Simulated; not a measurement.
# Magnetic state of MnPd from several starts

Does MnPd prefer parallel or opposed moments?

Method: PBEsol; plane-wave spin-polarised DFT, collinear, PAW, self-consistent single point; PAW set soft_1.

### 1. The starting structure

The structure is cubic, space group Pm-3m (No. 221). Conventional cell: a = 3.110 Å, b = 3.110 Å, c = 3.110 Å, α = 90.00°, β = 90.00°, γ = 90.00°. Mn has 8 Pd at 2.69 Å nearest. Pd has 8 Mn at 2.69 Å nearest. Farther neighbours are not listed.

### 2. Start 1: ferro +

The density is converged from the given moments; the state reached depends on that start.

All moments start parallel, the simplest order.

input.yaml reads:

```yaml
crystal:
  lattice:
    - [3.11012508, 0.0, 0.0]
    - [0.0, 3.11012508, 0.0]
    - [0.0, 0.0, 3.11012508]
  atoms:
    - { symbol: Mn, position: [0.0, 0.0, 0.0], spin: 3.5 }
    - { symbol: Pd, position: [0.5, 0.5, 0.5] }
magnetization:
  spin_polarized: true
kpoints:
  mp_grid: { grid: [12, 12, 12] }
hamiltonian:
  xc: pbesol
  pseudopotentials: { kind: paw, paw: { folder: soft_1 }, xc_functional: pbe }
scf:
  occupations: { method: fermi_dirac, width: 0.1 }
  lower_state_search: "off"
checkpoint:
  write: ground.run
  compress: false
  write_wavefunctions: false
  write_every: 100000
```

Run with:

```bash
dft run input.yaml --threads 4 --pin off --max-ram 8192MiB --backend cpu --events-out ev --progress --plain --runs-dir out
```

Numbers of over 12 decimals in the logs are rounded to 6 here.

Output:

```text
Engine: dft, aarch64-unknown-linux-gnu
Pseudopotentials: kind: paw
Pseudopotential: Mn, paw, valence charge 15, recommended cutoff 420 eV (normal), soft_1/Mn.paw
Pseudopotential: Pd, paw, valence charge 18, recommended cutoff 420 eV (normal), soft_1/Pd.paw
Functional definition: PBEsol
  exchange = pbesol_x
  correlation = pbesol_c
Crystal: 2 atoms, lattice volume = 30.084 Å³
Basis set: ecut = 420 eV, 619 PW (Γ)
Bands: 23, of which v1, the nominal top of the filled ones, is band 17 counted from 1 (16 counted from 0)
Symmetry: 48 space group operations
Space group: Pm-3m (ITA 221), of the structure as read, at distance tolerance 3.1e-5 Å
Magnetic group: BNS 221.92 (UNI 1594), of the structure as read, at distance tolerance 3.1e-5 Å
k-points: 84 of 1728
Non-local potential: Mn, projectors of the file, l = 0: 3, l = 1: 2, l = 2: 3, l = 3: 1
Non-local potential: Pd, projectors of the file, l = 0: 2, l = 1: 2, l = 2: 2, l = 3: 1
PAW form: soft (Blöchl's): semilocal exchange-correlation on the pseudo side does not see the compensation charge
PAW frozen core: Mn, regenerated for the run's functional, and the local potential with it (the file was generated under x = pbe(κ = 0.804, μ = 0.219515), c = pbe(β = 0.066725))
PAW frozen core: Pd, regenerated for the run's functional, and the local potential with it (the file was generated under x = pbe(κ = 0.804, μ = 0.219515), c = pbe(β = 0.066725))
PAW one-centre angular grid: Mn, 590 points (default); XC on 64 Gauss nodes
PAW one-centre angular grid: Pd, 590 points (default); XC on 64 Gauss nodes
Initial density: superposition of atomic densities (chi_scale 0.1, normalization cell)
Starting moments: Σ|m| = 3.5 μB on 1 of 2 sites
Initial wavefunctions: pseudopotential atomic-orbital guess
Functional: x = pbesol(κ = 0.804, μ = 0.123457), c = pbesol(β = 0.046)
SCF iter   1: F=—  HF=-10782.286577 eV  |F-HF|=—  |Δ(HF+E_count)|=         —  Δρ=3.30e-1 (↑1.88e-1 ↓3.30e-1)  dr2=1.10e2  dr2_m=2.61e0  M=1.989 μB ∫|m|=2.030 μB  β_m=0.30  ethr=3.10e-3  ⟨swp⟩=4.7  Hψ=14431  notcnv=0
preconditioner: auto → none  [metal: Δε(μ)=0.002 eV  Ē_g=8.215 eV  σ=0.100 eV  W_gap=0.01  n_scr=6 (ndim 8)  ℏωp=27.9 eV  f_vac=0.000  D(μ)=4.45/eV (n_scr^D=80)  sad-step TF]
SCF iter   2: F=—  HF=-10778.078256 eV  |F-HF|=—  |Δ(HF+E_count)|=    4.21e0  Δρ=1.65e-1 (↑1.65e-1 ↓1.09e-1)  dr2=1.95e1  dr2_m=2.43e-1  M=3.359 μB ∫|m|=3.384 μB  β_m=0.30  ethr=3.10e-3  ⟨swp⟩=3.1  Hψ=9832  notcnv=0  defer=25
SCF iter   3: F=—  HF=-10775.517832 eV  |F-HF|=—  |Δ(HF+E_count)|=    2.56e0  Δρ=6.27e-2 (↑4.56e-2 ↓6.27e-2)  dr2=9.07e-1  dr2_m=5.67e-1  M=4.242 μB ∫|m|=4.260 μB  β_m=0.30  ethr=3.10e-3  ⟨swp⟩=3.0  Hψ=9330  notcnv=0  defer=38
SCF iter   4: F=—  HF=-10775.483851 eV  |F-HF|=—  |Δ(HF+E_count)|=   3.40e-2  Δρ=4.39e-2 (↑3.42e-2 ↓4.39e-2)  dr2=1.48e-1  dr2_m=3.77e-1  M=4.315 μB ∫|m|=4.339 μB  β_m=0.30  ethr=2.75e-3  ⟨swp⟩=2.0  Hψ=5920  notcnv=0  defer=34
Mixer restart at iter 4: flushing history
spin-set hold released at iteration 4 (the charge has settled, or the pull on large starting moments outlasts its swing): the magnetisation degrees of freedom join the quasi-Newton model from the next iteration; the mixer history was flushed
SCF iter   5: F=—  HF=-10775.543718 eV  |F-HF|=—  |Δ(HF+E_count)|=   5.99e-2  Δρ=3.78e-2 (↑3.78e-2 ↓2.52e-2)  dr2=2.56e-1  dr2_m=2.38e-1  M=4.343 μB ∫|m|=4.374 μB  β_m=0.40  ethr=4.48e-4  ⟨swp⟩=2.3  Hψ=6655  notcnv=0  defer=30
SCF iter   6: F=—  HF=-10775.672643 eV  |F-HF|=—  |Δ(HF+E_count)|=   1.29e-1  Δρ=4.06e-2 (↑1.86e-2 ↓4.06e-2)  dr2=9.76e-1  dr2_m=8.98e-2  M=4.368 μB ∫|m|=4.399 μB  β_m=0.13  ethr=4.48e-4  ⟨swp⟩=2.4  Hψ=7459  notcnv=0  defer=30
SCF iter   7: F=—  HF=-10775.569774 eV  |F-HF|=—  |Δ(HF+E_count)|=   1.03e-1  Δρ=1.77e-2 (↑1.42e-2 ↓1.77e-2)  dr2=1.70e-2  dr2_m=6.79e-2  M=4.415 μB ∫|m|=4.453 μB  β_m=0.25  ethr=4.48e-4  ⟨swp⟩=2.4  Hψ=6685  notcnv=0  defer=31
SCF iter   8: F=—  HF=-10775.588951 eV  |F-HF|=—  |Δ(HF+E_count)|=   1.92e-2  Δρ=9.27e-3 (↑4.06e-3 ↓9.27e-3)  dr2=2.61e-2  dr2_m=1.04e-2  M=4.444 μB ∫|m|=4.487 μB  β_m=0.84  ethr=5.15e-5  ⟨swp⟩=2.5  Hψ=7819  notcnv=0  defer=30
SCF iter   9: F=—  HF=-10775.588455 eV  |F-HF|=—  |Δ(HF+E_count)|=   4.96e-4  Δρ=1.76e-3 (↑1.76e-3 ↓1.46e-3)  dr2=2.48e-3  dr2_m=9.15e-5  M=4.460 μB ∫|m|=4.509 μB  β_m=0.77  ethr=5.15e-5  ⟨swp⟩=1.6  Hψ=4657  notcnv=0  defer=30
SCF iter  10: F=—  HF=-10775.588332 eV  |F-HF|=—  |Δ(HF+E_count)|=   1.22e-4  Δρ=1.29e-3 (↑1.29e-3 ↓1.17e-3)  dr2=1.20e-3  dr2_m=7.13e-5  M=4.459 μB ∫|m|=4.508 μB  β_m=0.58  ethr=7.52e-6  ⟨swp⟩=2.0  Hψ=6327  notcnv=0  defer=30
SCF iter  11: F=—  HF=-10775.588013 eV  |F-HF|=—  |Δ(HF+E_count)|=   3.20e-4  Δρ=3.94e-4 (↑1.99e-4 ↓3.94e-4)  dr2=5.61e-5  dr2_m=1.80e-5  M=4.460 μB ∫|m|=4.509 μB  β_m=0.79  ethr=3.63e-6  ⟨swp⟩=2.3  Hψ=5470  notcnv=0  defer=30
SCF iter  12: F=—  HF=-10775.588018 eV  |F-HF|=—  |Δ(HF+E_count)|=   5.53e-6  Δρ=9.50e-5 (↑9.50e-5 ↓6.61e-5)  dr2=6.53e-6  dr2_m=5.65e-7  M=4.459 μB ∫|m|=4.509 μB  β_m=0.90  ethr=1.70e-7  ⟨swp⟩=1.6  Hψ=4918  notcnv=0  defer=30
SCF iter  13: F=-10775.588018 eV  HF=-10775.588018 eV  |F-HF|=4.55e-10  |Δ(HF+E_count)|=   4.65e-7  Δρ=4.47e-6 (↑4.47e-6 ↓3.20e-6)  dr2=1.27e-9  dr2_m=3.43e-9  M=4.459 μB ∫|m|=4.509 μB  ethr=3.03e-10  ⟨swp⟩=2.0  Hψ=10160  notcnv=0
SCF 1 converged in 13 iterations: F = -10775.588018 eV  dr2 = 1.27e-9
  greatest PAW one-centre occupation: 1.000 electrons in one spin orbital (limit 2), on the Mn atom at site 0 (counted from 0), in its partial waves of l = 0
SCF converged after 13 iterations
Magnetization: 4.4590 μB (18.7295 up, 14.2705 down)
Absolute magnetization: 4.5091 μB (∫|ρ↑−ρ↓|, with the PAW one-centre terms)
Spin contamination: 0.0807 ħ² per cell (⟨S²⟩ above its minimum at these occupations)
Per-site moments (μB) at R_I (Å): [(3.927068, 1.111047), (0.371660, 1.111047)]
Free energy (F): -10775.588018 eV
Harris-Foulkes:  -10775.588018 eV  (|F-HF|=4.55e-10)
Internal energy: -10775.555429 eV  (E = F + TS)
E sigma→0 (E₀):  -10775.571724 eV
Entropy (-TS):   -0.032588 eV (-16.294 meV/atom)
Fermi energy:    16.975452 eV
--- Per-component energies (eV) ---
  E_band       = -407.801624
  E_kinetic    = 762.022577
  E_local      = -4035.769291  (includes V_loc(G=0)·N_el)
  E_nonlocal   = 835.491653
  E_hartree    = 1559.858685
  E_xc         = -244.606065
  E_vxc        = -311.935301  (∫ρ·V_xc dr)
  E_paw        = -5044.579424  (= ΣΔE_a)
  E_vpaw       = -777.329626  (= ΣTr[D̂ρ^β])
  E_aug_tail   = 0.000314  (compensation charges beyond the density's cutoff)
  E_ewald      = -4608.446054
  E_core_change = 0.472176  (= ΣΔE_core)
  E_smearing   = -0.032588  (= −TS)
  E_closure    = 0.000000  (closes the sum)
  Σ components = -10775.588018   (vs F -10775.588018, Δ=0.00e0)
```

Wall time 2.3 s (4 threads of Arm Neoverse V2, shared host); peak memory 0.33 GiB.

In the SCF lines HF is the Harris–Foulkes energy and dr2 the Hartree energy of the density residual, in eV; the loop may stop once dr2 is under the threshold and the program's other checks hold. Hψ counts applications of the Hamiltonian.

Site moment by atom:

| atom | site moment (μB) |
| --- | --- |
| Mn1 | 3.93 |
| Pd2 | 0.37 |

The run ends ferromagnetic, with moments up to 3.93 μB.

### 3. Run 2 (antiferro q=(1/2,1/2,1/2) +−)

Wavevectors q are in fractions of the reciprocal vectors of the first cell as typed.

Now an order with opposed moments, at the same cutoff and smearing.

This order needs a doubled cell of 4 atoms.

input.yaml, the sections that differ from step 2:

```yaml
crystal:
  lattice:
    - [6.22025016, 0.0, 0.0]
    - [3.11012508, 3.11012508, 0.0]
    - [3.11012508, 0.0, 3.11012508]
  atoms:
    - { symbol: Mn, position: [0.0, 0.0, 0.0], spin: 3.5 }
    - { symbol: Mn, position: [0.5, 0.0, 0.0], spin: -3.5 }
    - { symbol: Pd, position: [0.75, 0.5, 0.5] }
    - { symbol: Pd, position: [0.25, 0.5, 0.5] }
kpoints:
  mp_grid: { grid: [6, 12, 12] }
# magnetization, hamiltonian, scf, checkpoint: as in step 2
```

Output:

```text
[...]
Crystal: 4 atoms, lattice volume = 60.168 Å³
Basis set: ecut = 420 eV, 1243 PW (Γ)
Bands: 44, of which v1, the nominal top of the filled ones, is band 33 counted from 1 (32 counted from 0)
Symmetry: 48 space group operations
[...]
k-points: 44 of 864
[...]
Starting moments: Σ|m| = 7 μB on 2 of 4 sites
Starting magnetic order: antiferromagnet; a translation exchanges its spin sublattices: spin-degenerate at every k-point
[...]
the translation (0.5, 0, 0) carries every atom to within crystal.symmetry.tolerance of an atom of its element with the starting moment reversed, but both spin channels are solved: the dense FFT box has an odd point count along it
SCF iter   1: F=—  HF=-21564.612195 eV  |F-HF|=—  |Δ(HF+E_count)|=         —  Δρ=2.65e-1 (↑2.65e-1 ↓2.65e-1)  dr2=2.16e2  dr2_m=4.46e0  M=0.000 μB ∫|m|=3.893 μB  β_m=0.30  ethr=3.10e-3  ⟨swp⟩=5.1  Hψ=11984  notcnv=0  defer=23
[...]
spin=Collinear: Kerker preconditioning applied to the charge; magnetization (m = ρ↑ − ρ↓) channel mixes plain (no charge-response kernel on spin).
SCF iter   2: F=—  HF=-21556.462602 eV  |F-HF|=—  |Δ(HF+E_count)|=    8.15e0  Δρ=1.39e-1 (↑1.39e-1 ↓1.39e-1)  dr2=3.80e1  dr2_m=4.80e-1  M=0.000 μB ∫|m|=6.546 μB  β_m=0.30  ethr=3.10e-3  ⟨swp⟩=3.7  Hψ=9662  notcnv=0  defer=94
[...]
SCF iter  13: F=-21551.307615 eV  HF=-21551.307615 eV  |F-HF|=5.60e-10  |Δ(HF+E_count)|=   6.27e-8  Δρ=2.13e-6 (↑2.13e-6 ↓2.11e-6)  dr2=4.27e-9  dr2_m=3.43e-10  M=-0.000 μB ∫|m|=8.222 μB  ethr=1.52e-10  ⟨swp⟩=1.0  Hψ=8184  notcnv=0
SCF 1 converged in 13 iterations: F = -21551.307615 eV  dr2 = 4.27e-9
[...]
SCF converged after 13 iterations
Magnetization: -0.0000 μB (33.0000 up, 33.0000 down)
Absolute magnetization: 8.2518 μB (∫|ρ↑−ρ↓|, with the PAW one-centre terms)
[...]
Per-site moments (μB) at R_I (Å): [(3.869619, 1.111047), (-3.869619, 1.111047), (2.2720983468187617e-7, 1.111047), (2.272098347037375e-7, 1.111047)]
Free energy (F): -21551.307615 eV
[...]
Internal energy: -21551.224143 eV  (E = F + TS)
E sigma→0 (E₀):  -21551.265879 eV
Entropy (-TS):   -0.083472 eV (-20.868 meV/atom)
Fermi energy:    16.959971 eV
[...]
```

Elapsed: 4 s, on 4 threads; peak memory 0.46 GiB; 15 s of CPU time.

Site moment by atom:

| atom | site moment (μB) |
| --- | --- |
| Mn1 | 3.87 |
| Mn2 | -3.87 |
| Pd3 | 0.00 |
| Pd4 | 0.00 |

The run ends antiferromagnetic, with moments up to 3.87 μB, 32.9 meV an atom below the first run in free energy.

### 4. Run 3 (antiferro q=(0,0,1/2) +−)

A self-consistent run from these starting moments shows which magnetic state they lead to.

The cell is doubled to 4 atoms to hold this order.

This run holds the same structure in another cell (a 6.220 → 3.110 Å, b 4.398 → 3.110 Å, c 4.398 → 6.220 Å, α 60.0 → 90.0°, β 45.0 → 90.0°, γ 45.0 → 90.0°).

input.yaml, the sections that differ from step 3:

```yaml
crystal:
  lattice:
    - [3.11012508, 0.0, 0.0]
    - [0.0, 3.11012508, 0.0]
    - [0.0, 0.0, 6.22025016]
  atoms:
    - { symbol: Mn, position: [0.0, 0.0, 0.0], spin: 3.5 }
    - { symbol: Mn, position: [0.0, 0.0, 0.5], spin: -3.5 }
    - { symbol: Pd, position: [0.5, 0.5, 0.25] }
    - { symbol: Pd, position: [0.5, 0.5, 0.75] }
kpoints:
  mp_grid: { grid: [12, 12, 6] }
# magnetization, hamiltonian, scf, checkpoint: as in step 3
```

Output:

```text
[...]
Crystal: 4 atoms, lattice volume = 60.168 Å³
Basis set: ecut = 420 eV, 1205 PW (Γ)
Bands: 44, of which v1, the nominal top of the filled ones, is band 33 counted from 1 (32 counted from 0)
Symmetry: 16 space group operations
[...]
k-points: 112 of 864
[...]
Starting moments: Σ|m| = 7 μB on 2 of 4 sites
[...]
Absolute magnetization: 8.3321 μB (∫|ρ↑−ρ↓|, with the PAW one-centre terms)
[...]
Per-site moments (μB) at R_I (Å): [(3.876128, 1.111047), (-3.876125, 1.111047), (-5.884348273011703e-7, 1.111047), (-5.884348269514871e-7, 1.111047)]
Free energy (F): -21551.223447 eV
[...]
Internal energy: -21551.144778 eV  (E = F + TS)
E sigma→0 (E₀):  -21551.184112 eV
Entropy (-TS):   -0.078669 eV (-19.667 meV/atom)
Fermi energy:    16.861427 eV
[...]
[key lines of the parts left out:]
SCF converged after 13 iterations
Magnetization: 0.0000 μB (33.0000 up, 33.0000 down)
```

The job ended after 9.1 s (4 threads; peak memory 0.63 GiB; 35 s of CPU time).

Site moment by atom:

| atom | site moment (μB) |
| --- | --- |
| Mn1 | 3.88 |
| Mn2 | -3.88 |
| Pd3 | 0.00 |
| Pd4 | 0.00 |

The run ends antiferromagnetic, with moments up to 3.88 μB, 11.9 meV an atom below the first run in free energy.

### 5. Start 4: antiferro q=(0,1/2,1/2) +−

The cell is doubled to 4 atoms to hold this order.

This run holds the same structure in another cell (b 3.110 → 6.220 Å, c 6.220 → 4.398 Å, α 90.0 → 45.0°).

input.yaml, the sections that differ from step 4:

```yaml
crystal:
  lattice:
    - [3.11012508, 0.0, 0.0]
    - [0.0, 6.22025016, 0.0]
    - [0.0, 3.11012508, 3.11012508]
  atoms:
    - { symbol: Mn, position: [0.0, 0.0, 0.0], spin: 3.5 }
    - { symbol: Mn, position: [0.0, 0.5, 0.0], spin: -3.5 }
    - { symbol: Pd, position: [0.5, 0.0, 0.5] }
    - { symbol: Pd, position: [0.5, 0.5, 0.5] }
kpoints:
  mp_grid: { grid: [12, 6, 12] }
# magnetization, hamiltonian, scf, checkpoint: as in step 4
```

Output:

```text
[...]
Crystal: 4 atoms, lattice volume = 60.168 Å³
Basis set: ecut = 420 eV, 1195 PW (Γ)
Bands: 44, of which v1, the nominal top of the filled ones, is band 33 counted from 1 (32 counted from 0)
Symmetry: 16 space group operations
[...]
k-points: 112 of 864
[...]
Starting moments: Σ|m| = 7 μB on 2 of 4 sites
[...]
Absolute magnetization: 8.4177 μB (∫|ρ↑−ρ↓|, with the PAW one-centre terms)
[...]
Per-site moments (μB) at R_I (Å): [(3.908249, 1.111047), (-3.908249, 1.111047), (1.478763565874952e-7, 1.111047), (1.478763556524372e-7, 1.111047)]
Free energy (F): -21551.256563 eV
[...]
Internal energy: -21551.191948 eV  (E = F + TS)
E sigma→0 (E₀):  -21551.224255 eV
Entropy (-TS):   -0.064615 eV (-16.154 meV/atom)
Fermi energy:    17.036167 eV
[...]
[key lines of the parts left out:]
SCF converged after 13 iterations
Magnetization: 0.0000 μB (33.0000 up, 33.0000 down)
```

It took 9.2 s on 4 threads; peak memory 0.64 GiB; 36 s of CPU time.

The run ends antiferromagnetic, with moments up to 3.91 μB, 20.1 meV an atom below the first run in free energy.

### 6. The states side by side

Lowest of the starts tried; no proof of the ground state. Ranking, by row:

| typed order | final state | order kept | energy over the lowest (meV an atom) | energy (meV a magnetic atom) | largest moment (μB) | net moment (μB a cell) | atoms |
| --- | --- | --- | --- | --- | --- | --- | --- |
| antiferro q=(1/2,1/2,1/2) +- | antiferromagnetic | yes | 0 | 0 | 3.87 | 0 | 4 |
| antiferro q=(0,1/2,1/2) +- | antiferromagnetic | yes | 12.76 | 25.53 | 3.908 | 0 | 4 |
| antiferro q=(0,0,1/2) +- | antiferromagnetic | yes | 21.04 | 42.08 | 3.876 | 0 | 4 |
| ferro + | ferromagnetic | yes | 32.9 | 65.79 | 3.927 | 4.459 | 2 |

### 7. Against a Heisenberg model

Couplings from a run on the lowest state (constrained moments), the nearest shells, then any above a tenth of the largest J:

| pair | distance (Å) | mean J (meV) | range within the shell (meV) |
| --- | --- | --- | --- |
| Mn–Mn | 3.11 | -3.76 | 0 |
| Mn–Mn | 4.40 | -0.696 | 0 |
| Mn–Mn | 5.39 | 0.405 | 0 |
| Mn–Mn | 6.22 | -0.316 | 0 |
| Mn–Mn | 6.95 | -0.310 | 0 |
| Mn–Mn | 7.62 | 0.438 | 0 |
| Mn–Mn | 8.80 | 0.667 | 0 |
| Mn–Mn | 9.33 | -0.489 | 0.88 |

With E = −Σ J e·e over ordered pairs, summed pair by pair out to 10.77 Å, the orders cost (meV a magnetic atom):

| typed order | self-consistent | from the couplings |
| --- | --- | --- |
| antiferro q=(1/2,1/2,1/2) +- | 0.0 | 0.0 |
| antiferro q=(0,1/2,1/2) +- | 25.5 | 5.8 |
| antiferro q=(0,0,1/2) +- | 42.1 | 53.5 |
| ferro + | 65.8 | 71.3 |

### 8. What came out

- lowest state found: antiferromagnetic (typed antiferro q=(1/2,1/2,1/2) +−)
- largest site moment in that state: 3.87 μB
- net moment a cell in that state: 0 μB
- next state: antiferromagnetic, 25.5 meV a magnetic atom higher

Of the runs that finished, the antiferromagnetic state from the start «antiferro q=(1/2,1/2,1/2) +−» lies lowest, with moments up to 3.87 μB, 26 meV a magnetic atom below the next, another antiferromagnetic state. The moments on Mn change by no more than 2 % between the orders, so they keep their size. A coupling run on the lowest state with moments reads a negative rotation (-6.4 meV a cell at q = (0.00, 0.00, -0.50) of its cell, a point of a coarse mesh), so another order, collinear or not, may lie lower; for orders in the ranking the self-consistent energies outweigh this reading. The couplings rank the orders as the self-consistent runs do; the largest miss is 19.7 meV, on an order at 25.5 meV. These are free energies at a smearing of 0.1 eV; extrapolated to zero width the step to the next state is 20.8 meV a magnetic atom.

To bear in mind: Only free energies at a smearing of 0.1 eV are compared; with states at the Fermi level the differences shift at zero width. Only 4 distinct end states were reached, which is no proof of the ground state: further patterns and wavevectors are not in the ranking. The cell is a computed entry of a database, at its computed volume; whether it is the phase that this substance takes at low temperature was not checked, so the results belong to this structure alone. The program's own search for lower states was off in the run that this rests on.

[Logs and program files are shortened in this print: banners, set-up blocks, solver, clock and traceback lines can be left out without a mark of their own.]

[Logs are printed without paths, hosts, clocks, repeated set-up lines and the standing remarks that a program may print on its own settings, such as how far it seeks lower states.]

[Hosts, paths, dates, database ids (printed as entryN), source tags and the programs' standing remarks are cut or masked in the printed files.]

[Where a cell is said to come from a database of computed structures, the database is the Materials Project.]
